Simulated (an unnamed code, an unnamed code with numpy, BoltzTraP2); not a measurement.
## NaCl: |S| of electrons against n = N_ionised, fitted and tested on a withheld row

The database entry behind the starting cell differs from later determinations by our own check (an axis about 0.4 % short against later determinations), so it need not match the best structure at ambient conditions.

System: NaCl, 1 Na and 1 Cl in the cell, space group Fm-3m. Cell as run: a = 3.974, b = 3.974, c = 3.974 Å, angles 60.0, 60.0, 60.0°, 2 atoms. From the study “NaCl: polar coupling, polarons and model mobilities”.

Method: DFT PBE, scalar-relativistic, plane waves, PAW (unnamed code). Settings shared by all rows: cutoff 420 eV. The relaxation-time mobilities include in-scattering, computed again from the inputs after a first pass without it. The continuum model cannot tell whether a carrier traps itself on a few atoms, as holes do in many halides and oxides. Two models stand side by side: the polaron model dresses the carrier and counts polar modes alone, while the relaxation-time model keeps the bare mass and adds acoustic and impurity scattering, so their mobilities need not agree. Hellwarth's formula also reads low where kT is well under the phonon energy, by about 3kT/2ħω. These are closed-form models on parabolic, isotropic bands, good for trends.

Parabolic valleys; elastic rates added, polar scattering with in-scattering (Rode's ladder).

Computed values, one withheld:

```tsv
n = N_ionised (cm⁻³)	|S| of electrons (μV/K)
1.000e15	943
1.000e16	745
1.000e17	?
1.000e18	365
1.000e19	190
1.000e20	62
```

Choose a law, fit it, and give the withheld |S| of electrons (n = N_ionised = 1.000e17 cm⁻³).

**Law.** For a non-degenerate semiconductor the Seebeck coefficient moves by (k/e) ln 10 = 198 μV/K for each decade of carriers, a straight line in log10 n. Only rows with |S| over 200 μV/K (a picked bound, near the onset of degeneracy) and past any maximum of |S| are used. In symbols, S = c0 + c1 log10 n, with |S| of electrons in μV/K.

**Fit.** Least squares on 3 rows: the means are 16.3333 for log10 n and 684.333 for the value; the sums about the means are Sxx = 4.66667 and Sxy = -897.333. So c1 = Sxy/Sxx = -192.29 and c0 = 684.333 − c1 × 16.3333 = 3825.

```tsv
n = N_ionised (cm⁻³)	log10 n	computed	fit	computed − fit
1.000e15	15	943	940.7	2.3
1.000e16	16	745	748.4	-3.4
1.000e18	18	365	363.8	1.2
```

The slope is -192 μV/K a decade, 97 % of the non-degenerate 198.

**Prediction.** At n = N_ionised = 1.000e17 cm⁻³, log10 n = 17, so the law predicts 556.1 μV/K. The computed value is 551 μV/K, 5.1 below the prediction (0.9 % of it). The row lies between fitted rows, so this is an interpolation.

Measured cost of this study's runs, whether or not they are used above (PBE, NaCl, 2 atoms), all on 4 threads of Arm Neoverse V2, shared host:

| program | run | k-mesh | cutoff | dense mesh | runs | wall time |
| --- | --- | --- | --- | --- | --- | --- |
| unnamed code | SCF | 6×6×6 | 420 eV | – | 1 | 0.3 s |
| unnamed code | SCF | 8×8×8 | 420 eV | – | 1 | 0.45 s |
| unnamed code | SCF, dense-mesh levels and bands, from a saved state | 8×8×8 | 420 eV | 20×20×20 | 1 | 1.7 s |
| unnamed code | SCF and states at listed k-points, from a saved state | 8×8×8 | 420 eV | – | 1 | 0.93 s |
| BoltzTraP2 | BoltzTraP2 interpolation and integration | – | – | 20×20×20 | 1 | 6.6 s |
| unnamed code | SCF and states at listed k-points | 6×6×6 | 420 eV | – | 6 | 0.42 to 0.6 s each |
| unnamed code | DFPT phonons | 8×8×8 | 420 eV | – | 1 | 3.9 s |

[Launcher and loader lines and one remark on files are left out of these logs.]

[Logs are printed without paths, hosts, clocks, repeated set-up lines and the standing remarks that a program may print on its own settings, such as how far it seeks lower states.]

[Hosts, paths, dates, database ids (printed as entryN), source tags and the programs' standing remarks are cut or masked in the printed files.]
